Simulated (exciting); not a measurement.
AlGa3N4, space group Pm, N K edge of atom 5, with 1 Al at 1.89 Å and 3 Ga at 1.95 Å (tetrahedral, site symmetry m); the tensor is averaged over the atoms equivalent by symmetry. Method: exciting, all-electron LAPW+lo, LDA, exchange and screened direct term (singlet BSE), 3×4×3 shifted k points, 31 conduction bands, |G+q| up to 3 bohr⁻¹, full RPA screening with nempty = 60, Lorentzian half width 0.45 eV.

```
Ga Al N
1.0
     5.14559    0.00000    0.00000
     0.00000    3.16708    0.00000
    -0.00372    0.00000    5.48365
Ga Al N
3 1 4
Direct
  0.99991 0.00000 0.16624
  0.49913 0.00000 0.83133
  0.49914 0.50000 0.33515
  0.00050 0.50000 0.66730
  0.63260 0.50000 0.66727
  0.62025 0.00000 0.16615
  0.11683 0.00000 0.82526
  0.11924 0.50000 0.34130
```

Energy from the Kohn–Sham onset, core level to the lowest empty state found on the meshes used; scaled to the maximum of the polarisation mean:

| E (eV) | curve 1 | curve 2 | curve 3 |
| --- | --- | --- | --- |
| -3.5 | 0.02 | 0.02 | 0.02 |
| -3.0 | 0.02 | 0.03 | 0.03 |
| -2.5 | 0.03 | 0.03 | 0.03 |
| -2.0 | 0.04 | 0.04 | 0.04 |
| -1.5 | 0.05 | 0.06 | 0.05 |
| -1.0 | 0.07 | 0.08 | 0.08 |
| -0.5 | 0.13 | 0.12 | 0.12 |
| 0.0 | 0.26 | 0.22 | 0.22 |
| 0.5 | 0.39 | 0.42 | 0.37 |
| 1.0 | 0.56 | 0.83 | 0.71 |
| 1.5 | 0.65 | 1.12 | 1.14 |
| 2.0 | 0.66 | 1.08 | 1.08 |
| 2.5 | 0.63 | 0.95 | 1.00 |
| 3.0 | 0.58 | 0.96 | 1.06 |
| 3.5 | 0.57 | 0.91 | 0.96 |
| 4.0 | 0.56 | 0.78 | 0.78 |
| 4.5 | 0.55 | 0.62 | 0.56 |
| 5.0 | 0.53 | 0.47 | 0.42 |
| 5.5 | 0.56 | 0.40 | 0.42 |
| 6.0 | 0.65 | 0.41 | 0.40 |
| 6.5 | 0.79 | 0.38 | 0.33 |
| 7.0 | 0.61 | 0.29 | 0.30 |
| 7.5 | 0.39 | 0.25 | 0.28 |
| 8.0 | 0.27 | 0.25 | 0.31 |
| 8.5 | 0.20 | 0.29 | 0.31 |
| 9.0 | 0.15 | 0.28 | 0.26 |
| 9.5 | 0.13 | 0.29 | 0.24 |
| 10.0 | 0.13 | 0.27 | 0.24 |
| 10.5 | 0.13 | 0.23 | 0.21 |
| 11.0 | 0.13 | 0.19 | 0.19 |
| 11.5 | 0.13 | 0.14 | 0.13 |
| 12.0 | 0.12 | 0.09 | 0.09 |
| 12.5 | 0.15 | 0.08 | 0.08 |
| 13.0 | 0.15 | 0.07 | 0.07 |
| 13.5 | 0.13 | 0.08 | 0.06 |
| 14.0 | 0.11 | 0.08 | 0.07 |
| 14.5 | 0.11 | 0.08 | 0.08 |
| 15.0 | 0.12 | 0.09 | 0.09 |
| 15.5 | 0.12 | 0.13 | 0.11 |
| 16.0 | 0.14 | 0.10 | 0.11 |
| 16.5 | 0.17 | 0.10 | 0.10 |

**Question.** The curves are the diagonal elements of Im ε for ε ∥ x, ∥ y and ∥ z. Which is which?

Curve 1: ε ∥ x, maxima 1.7 eV (0.67), 6.5 eV (0.79) and 12.8 eV (0.16). Curve 2: ε ∥ y, maxima 1.7 eV (1.16), 6.1 eV (0.41) and 9.3 eV (0.29). Curve 3: ε ∥ z, maxima 1.6 eV (1.17), 3.0 eV (1.06) and 5.7 eV (0.43); 1 lower ones aren't listed. A K edge probes the empty p states along ε, which follow the bonds' lengths and directions.

Measured cost of the runs behind these results (exciting, LDA, LAPW, AlGa3N4, 8 atoms), all on 4 MPI ranks of Intel Xeon at 2.70GHz, shared host:

| run | k-mesh | empty bands | wall time |
| --- | --- | --- | --- |
| SCF | 3×6×3 | – | 6 min |
| core-level BSE, from stored matrix elements | 3×4×3 | 31 | 14 min |

Each time is that of one step. Some steps read the files of earlier runs, which need not all be listed here.

[Banner, clock and machine lines of the logs are left out without a mark of their own.]

[Logs are printed without paths, hosts, clocks, repeated set-up lines and the standing remarks that a program may print on its own settings, such as how far it seeks lower states.]

[Hosts, paths, dates, database ids (printed as entryN), source tags and the programs' standing remarks are cut or masked in the printed files.]
